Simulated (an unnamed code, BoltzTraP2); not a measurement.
# CsH: deformation potentials from strained cells

Wanted: volume and shear deformation potentials of CsH, with elastic constants from the same runs.

Calculated with the unnamed code; DFT PBEsol, scalar-relativistic, plane waves, PAW.

The database entry behind the starting cell differs from later determinations by our own check (0.1 to 0.3 % short, probably kX units), so it need not match the best structure at ambient conditions.

## Step 1: Set-up

The structure is cubic, space group Fm-3m (No. 225). Conventional cell: a = 6.376 Å, b = 6.376 Å, c = 6.376 Å, α = 90.00°, β = 90.00°, γ = 90.00°. Nearest to Cs lie 6 H at 3.19 Å. Nearest to H lie 6 Cs at 3.19 Å. Farther neighbours are not listed.

Structure file:

```cif
data_structure
_symmetry_space_group_name_H-M 'Fm-3m'
_symmetry_Int_Tables_number 225
_cell_length_a 6.3760
_cell_length_b 6.3760
_cell_length_c 6.3760
_cell_angle_alpha 90.000
_cell_angle_beta 90.000
_cell_angle_gamma 90.000
_cell_volume 259.21
loop_
_atom_site_label
_atom_site_type_symbol
_atom_site_symmetry_multiplicity
_atom_site_Wyckoff_symbol
_atom_site_fract_x
_atom_site_fract_y
_atom_site_fract_z
_atom_site_occupancy
Cs1 Cs 4 a 0.00000 0.00000 0.00000 1
H1 H 4 b 0.50000 0.00000 0.00000 1
```

## Step 2: Run at the given cell

The cell keeps its given size, so that the results do not carry the functional's error in volume. Symmetry or small forces leave the ions in place.

Contents of input.yaml:

```yaml
crystal:
  lattice:
    - [0.0, 3.188, 3.188]
    - [3.188, 0.0, 3.188]
    - [3.188, 3.188, 0.0]
  atoms:
    - { symbol: Cs, position: [0.0, 0.0, 0.0] }
    - { symbol: H, position: [0.5, 0.5, 0.5] }
kpoints:
  mp_grid: { grid: [8, 8, 8] }
hamiltonian:
  xc: pbesol
scf:
  occupations: { method: gaussian, width: 0.02 }
output:
  forces: true
  stress: true
  eigenvalues: true
  populations: true
  write_density: true
  write_potential: true
  elf: true
  volumetric_format: npy
```

The run is started by

```
$ dft run input.yaml --threads 2 --pin off --max-ram 5120MiB --backend cpu --events-out ev --progress --plain --runs-dir out
```

Numbers of over 12 decimals in the logs are rounded to 6 here.

The log of the run:

```text
Engine: dft, x86_64-unknown-linux-gnu
Pseudopotentials: kind: paw
Pseudopotential: Cs, paw, valence charge 9, recommended cutoff 420 eV (normal), Cs.paw
Pseudopotential: H, paw, valence charge 1, recommended cutoff 420 eV (normal), H.paw
Functional definition: PBEsol
  exchange = pbesol_x
  correlation = pbesol_c
Crystal: 2 atoms, lattice volume = 64.801 Å³
[...]
k-point 2: bands = ["-18.1731", "-5.1065", "-4.6968", "-4.6968", "2.2830", "6.7462", "8.3918", "8.3918", "8.9993"]
  k-point 28: bands = ["-18.1085", "-5.1574", "-5.1574", "-4.9687", "2.4959", "7.3155", "7.3155", "8.3094", "11.5372"]
--- Löwdin populations: 2 sites ---
  site symbol       q [e]
     0     Cs      8.3250
     1      H      1.5931
  spilling = 0.008194 (of n_electrons = 10.000000)
[key lines of the parts left out:]
SCF converged after 6 iterations
Free energy (F): -5601.793542 eV
Fermi energy:    4.305766 eV
P = ⅓ Tr σ = -0.5232 GPa (-5.232 kbar)
```

Run time: 0.79 s. Hardware: 2 threads of Intel Xeon Platinum 8375C at 2.90GHz (Ice Lake), shared host; peak memory 0.39 GiB; 1.4 s of CPU time.

Numbers from this step:

- free energy: -5601.7935 eV
- pressure: -0.5232 GPa
- energy per atom: -2800.8968 eV
- volume per atom: 32.40 Å³
- VBM k: 0, 0, -0.5
- CBM k: 0, 0, -0.5
- gap on the ground-state mesh: 2.146 eV
- direct gap on the ground-state mesh: 2.146 eV

At this level the gap is 2.15 eV on the k-mesh of the self-consistent run, which can miss the band edges.

## Step 3: Effective masses

The curvature is taken from levels at small steps around each extremum, in 13 directions and at two step lengths.

input.yaml, the sections that differ from step 2:

```yaml
scf:
  occupations: { method: gaussian, width: 0.01 }
  n_extra_bands: 8
output:
  eigenvalues: true
  eigenstates:
    kpoints:
      - [0.0, 0.0, -0.5]
      - [0.0, 0.004059088, -0.495940912]
      - [0.004059088, 0.0, -0.495940912]
      - [0.004059088, 0.004059088, -0.5]
      - [0.002870208, 0.002870208, -0.494259583]
      - [-0.002870208, 0.002870208, -0.5]
      - [0.002870208, 0.005740417, -0.497129792]
      - [-0.002870208, 0.0, -0.497129792]
      [... 151 more points cut here ...]
checkpoint:
  read: start.run
  write: ck
  compress: false
  write_wavefunctions: false
  write_every: 100000
# crystal, kpoints, hamiltonian: as in step 2
```

The log of the run:

```text
Warning: checkpoint.read: basis.xc_grid differs: saved 2, current 1 (points along each axis for each point of the dense box; where the key is left out runs that use forces, runs that use the stress, dielectric runs by a finite field, finite-displacement phonons, runs of phonons.displacement_patterns under a GGA or a meta-GGA, phonons by method: dfpt, dielectric runs by the response, runs on support functions, runs on [...]
[...]
--- Band table (eV; the first three rows and the last of 29) ---
  k-point 0: bands = [... 1 lower, -4.6491, -4.6491, -4.6491, 1.4556, 8.3716, 8.3716, 8.3716, 9.0462, ... 4 higher]
  k-point 1: bands = [... 1 lower, -4.7920, -4.6632, -4.6632, 1.6987, 7.8454, 8.4799, 8.4799, 8.8459, ... 4 higher]
  k-point 2: bands = [... 1 lower, -5.1065, -4.6968, -4.6968, 2.2830, 6.7461, 8.3918, 8.3918, 8.9993, ... 4 higher]
  k-point 28: bands = [... 1 lower, -5.1574, -5.1574, -4.9687, 2.4959, 7.3155, 7.3155, 8.3094, 11.5372, ... 4 higher]
[key lines of the parts left out:]
SCF converged after 2 iterations
Free energy (F): -5601.793543 eV
Fermi energy:    4.305768 eV
```

Elapsed: 1.9 s, on 2 threads; peak memory 0.39 GiB; 3.5 s of CPU time.

Numbers from this step:

```yaml
gap: 2.146 eV
least_direct_gap_at_the_extrema: 2.146 eV
```

Principal masses from central differences at 0.008 and 0.03 1/Å; none where several bands meet, where no mass tensor could be fitted or where the gap at the point is too small for a parabola. Band extrema:

```
      band  point  k1    k2    k3  valleys in the zone  degeneracy  E - E_VBM (eV)  direct gap there (eV)  m1 (m_e)  m2 (m_e)  m3 (m_e)  DOS mass of one valley (m_e)  conductivity mass (m_e)  non-parabolicity (1/eV)
conduction      L   0     0  -0.5                    4           1           2.146                  2.146     0.367     0.507     0.507                         0.455                    0.449                        -
conduction      X   0  -0.5  -0.5                    3           1           3.058                  4.233     0.801     0.801       1.2                         0.915                      0.9                        -
   valence      L   0     0  -0.5                    4           1               0                  2.146     0.468     0.869     0.869                         0.707                    0.676                        -
```

The refined gap is 2.146 eV, within a few meV of the value on the ground-state mesh. Spin–orbit coupling is left out, and with these heavy atoms it can move the edges and change the masses.

## Step 4: Strained cell: uniform, +0.5 %

Uniform scaling of the cell gives the volume potentials and the stiffness against it.

The cell differs from the one that the last finished run ended in (a 4.509 → 4.531 Å, b 4.509 → 4.531 Å, c 4.509 → 4.531 Å).

Contents of input.yaml:

```yaml
crystal:
  lattice:
    - [0.0, 3.20394, 3.20394]
    - [3.20394, 0.0, 3.20394]
    - [3.20394, 3.20394, 0.0]
  atoms:
    - { symbol: Cs, position: [0.0, 0.0, 0.0] }
    - { symbol: H, position: [0.5, 0.5, 0.5] }
kpoints:
  mp_grid: { grid: [6, 6, 6] }
hamiltonian:
  xc: pbesol
scf:
  occupations: { method: gaussian, width: 0.01 }
  n_extra_bands: 6
output:
  forces: true
  stress: true
  eigenvalues: true
  eigenstates:
    kpoints:
      - [0.0, 0.5, 0.0]
      - [0.5, 0.0, 0.0]
      - [0.0, 0.0, 0.5]
      - [0.5, 0.5, 0.5]
      - [0.0, 0.5, 0.0]
      - [0.5, 0.0, 0.0]
      - [0.0, 0.0, 0.5]
      - [0.5, 0.5, 0.5]
  write_potential: true
  volumetric_format: npy
```

The log of the run:

```text
[...]
Crystal: 2 atoms, lattice volume = 65.778 Å³
Basis set: ecut = 420 eV, 1243 PW (Γ), exchange–correlation on 64×64×64 points (8 copies of the dense FFT grid, shifted against one another)
Bands: 11, of which v1, the nominal top of the filled ones, is band 5 counted from 1 (4 counted from 0)
Symmetry: 48 space group operations
[...]
k-points: 16 of 216
[...]
k-point 0: bands = [... 1 lower, -4.7759, -4.7759, -4.7759, 1.3717, 8.2567, 8.2567, 8.2567, 8.8780, ... 2 higher]
  k-point 1: bands = [... 1 lower, -5.0039, -4.7989, -4.7989, 1.7754, 7.3778, 8.3917, 8.3917, 8.6917, ... 2 higher]
  k-point 2: bands = [... 1 lower, -5.4067, -4.8441, -4.8441, 2.6107, 5.9708, 8.0422, 8.0422, 9.2468, ... 2 higher]
  k-point 15: bands = [... 1 lower, -5.3678, -5.1536, -5.0710, 2.2915, 6.6754, 7.7944, 8.5960, 11.3047, ... 2 higher]
[key lines of the parts left out:]
SCF converged after 6 iterations
Free energy (F): -5601.789944 eV
Fermi energy:    4.199140 eV
P = ⅓ Tr σ = -0.6398 GPa (-6.398 kbar)
```

Run time: 0.7 s. Hardware: 2 threads; peak memory 0.35 GiB; 1.2 s of CPU time.

From the run's Fermi level; bands 1 to 5 are filled. Levels at the listed points:

```
 k1   k2   k3  band 3 (eV)  band 4 (eV)  band 5 (eV)  band 6 (eV)  band 7 (eV)  band 8 (eV)
  0  0.5    0       -9.065       -9.065       -1.083        1.083        3.602        3.602
0.5    0    0       -9.065       -9.065       -1.083        1.083        3.602        3.602
  0    0  0.5       -9.065       -9.065       -1.083        1.083        3.602        3.602
0.5  0.5  0.5       -9.065       -9.065       -1.083        1.083        3.602        3.602
  0  0.5    0       -9.065       -9.065       -1.083        1.083        3.602        3.602
0.5    0    0       -9.065       -9.065       -1.083        1.083        3.602        3.602
  0    0  0.5       -9.065       -9.065       -1.083        1.083        3.602        3.602
0.5  0.5  0.5       -9.065       -9.065       -1.083        1.083        3.602        3.602
```

The pressure is -0.64 GPa.

The run ends at a pressure of -0.64 GPa.

## Step 5: Strained cell: uniform, -0.5 %

The same strain reversed: the difference of the two runs gives the linear term.

The cell differs from the one that the last finished run ended in (a 4.531 → 4.486 Å, b 4.531 → 4.486 Å, c 4.531 → 4.486 Å).

input.yaml: that of step 4 with these lines changed.

```diff
@@ -2,5 +2,5 @@
   lattice:
-    - [0.0, 3.20394, 3.20394]
-    - [3.20394, 0.0, 3.20394]
-    - [3.20394, 3.20394, 0.0]
+    - [0.0, 3.17206, 3.17206]
+    - [3.17206, 0.0, 3.17206]
+    - [3.17206, 3.17206, 0.0]
   atoms:
```

The log of the run:

```text
[...]
Crystal: 2 atoms, lattice volume = 63.834 Å³
Basis set: ecut = 420 eV, 1243 PW (Γ), exchange–correlation on 60×60×60 points (8 copies of the dense FFT grid, shifted against one another)
Bands: 11, of which v1, the nominal top of the filled ones, is band 5 counted from 1 (4 counted from 0)
Symmetry: 48 space group operations
[...]
k-points: 16 of 216
[...]
k-point 0: bands = [... 1 lower, -4.5200, -4.5200, -4.5200, 1.5421, 8.4887, 8.4887, 8.4887, 9.2179, ... 2 higher]
  k-point 1: bands = [... 1 lower, -4.7707, -4.5450, -4.5450, 1.9658, 7.6077, 8.6285, 8.6285, 8.9902, ... 2 higher]
  k-point 2: bands = [... 1 lower, -5.2094, -4.5940, -4.5940, 2.8304, 6.1822, 8.2699, 8.2699, 9.5426, ... 2 higher]
  k-point 15: bands = [... 1 lower, -5.1645, -4.9315, -4.8427, 2.4629, 6.8828, 8.0800, 8.8673, 11.6659, ... 2 higher]
[key lines of the parts left out:]
SCF converged after 6 iterations
Free energy (F): -5601.796275 eV
Fermi energy:    4.415147 eV
P = ⅓ Tr σ = -0.3976 GPa (-3.976 kbar)
```

Elapsed: 0.66 s, on 2 threads; peak memory 0.36 GiB; 1.1 s of CPU time.

From the run's Fermi level; bands 1 to 5 are filled. Levels at the listed points:

```
 k1   k2   k3  band 3 (eV)  band 4 (eV)  band 5 (eV)  band 6 (eV)  band 7 (eV)  band 8 (eV)
  0  0.5    0       -9.033       -9.033       -1.063        1.063        3.607        3.607
0.5    0    0       -9.033       -9.033       -1.063        1.063        3.607        3.607
  0    0  0.5       -9.033       -9.033       -1.063        1.063        3.607        3.607
0.5  0.5  0.5       -9.033       -9.033       -1.063        1.063        3.607        3.607
  0  0.5    0       -9.033       -9.033       -1.063        1.063        3.607        3.607
0.5    0    0       -9.033       -9.033       -1.063        1.063        3.607        3.607
  0    0  0.5       -9.033       -9.033       -1.063        1.063        3.607        3.607
0.5  0.5  0.5       -9.033       -9.033       -1.063        1.063        3.607        3.607
```

The pressure is -0.40 GPa.

The run ends at a pressure of -0.40 GPa.

## Step 6: Strained cell: along z, +0.5 %

A stretch along z lowers the symmetry: it can split degenerate edges and shift valleys on the z axis against those on x and y.

The cell differs from the one that the last finished run ended in (a 4.486 → 4.520 Å, b 4.486 → 4.520 Å, c 4.486 → 4.509 Å).

input.yaml: that of step 5 with these lines changed.

```diff
@@ -2,5 +2,5 @@
   lattice:
-    - [0.0, 3.17206, 3.17206]
-    - [3.17206, 0.0, 3.17206]
-    - [3.17206, 3.17206, 0.0]
+    - [0.0, 3.188, 3.20394]
+    - [3.188, 0.0, 3.20394]
+    - [3.188, 3.188, 0.0]
   atoms:
```

The log of the run:

```text
[...]
Crystal: 2 atoms, lattice volume = 65.125 Å³
Basis set: ecut = 420 eV, 1243 PW (Γ), exchange–correlation on 64×64×64 points (8 copies of the dense FFT grid, shifted against one another)
Bands: 11, of which v1, the nominal top of the filled ones, is band 5 counted from 1 (4 counted from 0)
Symmetry: 16 space group operations
[...]
k-points: 30 of 216
[...]
k-point 0: bands = [... 1 lower, -4.6948, -4.6899, -4.6899, 1.4275, 8.3168, 8.3415, 8.3415, 8.9879, ... 2 higher]
  k-point 1: bands = [... 1 lower, -4.9269, -4.7175, -4.7129, 1.8378, 7.4536, 8.4573, 8.4820, 8.7895, ... 2 higher]
  k-point 2: bands = [... 1 lower, -5.3414, -4.7652, -4.7581, 2.6828, 6.0404, 8.0994, 8.1352, 9.3442, ... 2 higher]
  k-point 29: bands = [... 1 lower, -5.4071, -4.9574, -4.9574, 2.0320, 6.2706, 8.6363, 11.1409, 11.1972, ... 2 higher]
[key lines of the parts left out:]
SCF converged after 6 iterations
Free energy (F): -5601.792341 eV
Fermi energy:    4.270158 eV
P = ⅓ Tr σ = -0.5620 GPa (-5.620 kbar)
```

It took 0.94 s on 2 threads; peak memory 0.38 GiB.

From the run's Fermi level; bands 1 to 5 are filled. Levels at the listed points:

```
 k1   k2   k3  band 3 (eV)  band 4 (eV)  band 5 (eV)  band 6 (eV)  band 7 (eV)  band 8 (eV)
  0  0.5    0       -9.059        -9.05       -1.076        1.076        3.586        3.621
0.5    0    0       -9.059        -9.05       -1.076        1.076        3.586        3.621
  0    0  0.5       -9.059        -9.05       -1.076        1.076        3.586        3.621
0.5  0.5  0.5       -9.059        -9.05       -1.076        1.076        3.586        3.621
  0  0.5    0       -9.059        -9.05       -1.076        1.076        3.586        3.621
0.5    0    0       -9.059        -9.05       -1.076        1.076        3.586        3.621
  0    0  0.5       -9.059        -9.05       -1.076        1.076        3.586        3.621
0.5  0.5  0.5       -9.059        -9.05       -1.076        1.076        3.586        3.621
```

The run ends at a pressure of -0.56 GPa.

## Step 7: Strained cell: along z, -0.5 %

The opposite sign, so that central differences cancel the even orders.

The cell differs from the one that the last finished run ended in (a 4.520 → 4.497 Å, b 4.520 → 4.497 Å, γ 59.8 → 60.2°).

input.yaml: that of step 6 with these lines changed.

```diff
@@ -2,4 +2,4 @@
   lattice:
-    - [0.0, 3.188, 3.20394]
-    - [3.188, 0.0, 3.20394]
+    - [0.0, 3.188, 3.17206]
+    - [3.188, 0.0, 3.17206]
     - [3.188, 3.188, 0.0]
```

The log of the run:

```text
[...]
Crystal: 2 atoms, lattice volume = 64.477 Å³
Basis set: ecut = 420 eV, 1243 PW (Γ), exchange–correlation on 64×64×64 points (8 copies of the dense FFT grid, shifted against one another)
Bands: 11, of which v1, the nominal top of the filled ones, is band 5 counted from 1 (4 counted from 0)
Symmetry: 16 space group operations
[...]
k-points: 30 of 216
[...]
k-point 0: bands = [... 1 lower, -4.6079, -4.6079, -4.6031, 1.4843, 8.4023, 8.4023, 8.4273, 9.1012, ... 2 higher]
  k-point 1: bands = [... 1 lower, -4.8491, -4.6329, -4.6283, 1.9012, 7.5302, 8.5364, 8.5607, 8.8890, ... 2 higher]
  k-point 2: bands = [... 1 lower, -5.2756, -4.6818, -4.6747, 2.7560, 6.1109, 8.1750, 8.2115, 9.4428, ... 2 higher]
  k-point 29: bands = [... 1 lower, -5.3364, -4.8907, -4.8907, 2.0826, 6.3107, 8.8096, 11.2571, 11.2734, ... 2 higher]
[key lines of the parts left out:]
SCF converged after 6 iterations
Free energy (F): -5601.794443 eV
Fermi energy:    4.342146 eV
P = ⅓ Tr σ = -0.4812 GPa (-4.812 kbar)
```

It took 0.93 s on 2 threads; peak memory 0.38 GiB; 1.6 s of CPU time.

From the run's Fermi level; bands 1 to 5 are filled. Levels at the listed points:

```
 k1   k2   k3  band 3 (eV)  band 4 (eV)  band 5 (eV)  band 6 (eV)  band 7 (eV)  band 8 (eV)
  0  0.5    0       -9.048        -9.04        -1.07         1.07        3.588        3.623
0.5    0    0       -9.048        -9.04        -1.07         1.07        3.588        3.623
  0    0  0.5       -9.048        -9.04        -1.07         1.07        3.588        3.623
0.5  0.5  0.5       -9.048        -9.04        -1.07         1.07        3.588        3.623
  0  0.5    0       -9.048        -9.04        -1.07         1.07        3.588        3.623
0.5    0    0       -9.048        -9.04        -1.07         1.07        3.588        3.623
  0    0  0.5       -9.048        -9.04        -1.07         1.07        3.588        3.623
0.5  0.5  0.5       -9.048        -9.04        -1.07         1.07        3.588        3.623
```

The run ends at a pressure of -0.48 GPa.

## Step 8: Strained cell: shear along [111], +0.5 %

A shear along [111] gives the trigonal potential and C44.

The cell differs from the one that the last finished run ended in (a 4.497 → 4.531 Å, b 4.497 → 4.531 Å, c 4.509 → 4.531 Å, α 59.9 → 59.3°, β 59.9 → 59.3°, γ 60.2 → 59.3°).

input.yaml: that of step 7 with these lines changed.

```diff
@@ -2,5 +2,5 @@
   lattice:
-    - [0.0, 3.188, 3.17206]
-    - [3.188, 0.0, 3.17206]
-    - [3.188, 3.188, 0.0]
+    - [0.03188, 3.20394, 3.20394]
+    - [3.20394, 0.03188, 3.20394]
+    - [3.20394, 3.20394, 0.03188]
   atoms:
```

The log of the run:

```text
[...]
Crystal: 2 atoms, lattice volume = 64.797 Å³
Basis set: ecut = 420 eV, 1255 PW (Γ), exchange–correlation on 64×64×64 points (8 copies of the dense FFT grid, shifted against one another)
Bands: 11, of which v1, the nominal top of the filled ones, is band 5 counted from 1 (4 counted from 0)
Symmetry: 12 space group operations
[...]
k-points: 32 of 216
[...]
k-point 0: bands = [... 1 lower, -4.6559, -4.6455, -4.6455, 1.4561, 8.2775, 8.4162, 8.4162, 9.0534, ... 2 higher]
  k-point 1: bands = [... 1 lower, -4.8879, -4.6780, -4.6715, 1.8711, 7.5154, 8.4302, 8.5710, 8.8329, ... 2 higher]
  k-point 2: bands = [... 1 lower, -5.3119, -4.7234, -4.7225, 2.7222, 6.0839, 8.0824, 8.2092, 9.3868, ... 2 higher]
  k-point 31: bands = [... 1 lower, -5.4848, -4.7324, -4.7324, 3.2248, 5.3718, 7.9526, 7.9526, 10.2838, ... 2 higher]
[key lines of the parts left out:]
SCF converged after 6 iterations
Free energy (F): -5601.793169 eV
Fermi energy:    4.303982 eV
P = ⅓ Tr σ = -0.5233 GPa (-5.233 kbar)
```

It took 0.96 s on 2 threads; peak memory 0.38 GiB; 1.7 s of CPU time.

From the run's Fermi level; bands 1 to 5 are filled. Levels at the listed points:

```
 k1   k2   k3  band 3 (eV)  band 4 (eV)  band 5 (eV)  band 6 (eV)  band 7 (eV)  band 8 (eV)
  0  0.5    0       -9.051        -9.05       -1.068        1.078         3.53        3.657
0.5    0    0       -9.051        -9.05       -1.068        1.078         3.53        3.657
  0    0  0.5       -9.051        -9.05       -1.068        1.078         3.53        3.657
0.5  0.5  0.5       -9.036       -9.036       -1.079        1.068        3.649        3.649
  0  0.5    0       -9.051        -9.05       -1.068        1.078         3.53        3.657
0.5    0    0       -9.051        -9.05       -1.068        1.078         3.53        3.657
  0    0  0.5       -9.051        -9.05       -1.068        1.078         3.53        3.657
0.5  0.5  0.5       -9.036       -9.036       -1.079        1.068        3.649        3.649
```

The run ends at a pressure of -0.52 GPa.

(Continued in part 2 of 2.)

[Launcher and loader lines and one remark on files are left out of these logs.]

[Logs are printed without paths, hosts, clocks, repeated set-up lines and the standing remarks that a program may print on its own settings, such as how far it seeks lower states.]

[Hosts, paths, dates, database ids (printed as entryN), source tags and the programs' standing remarks are cut or masked in the printed files.]
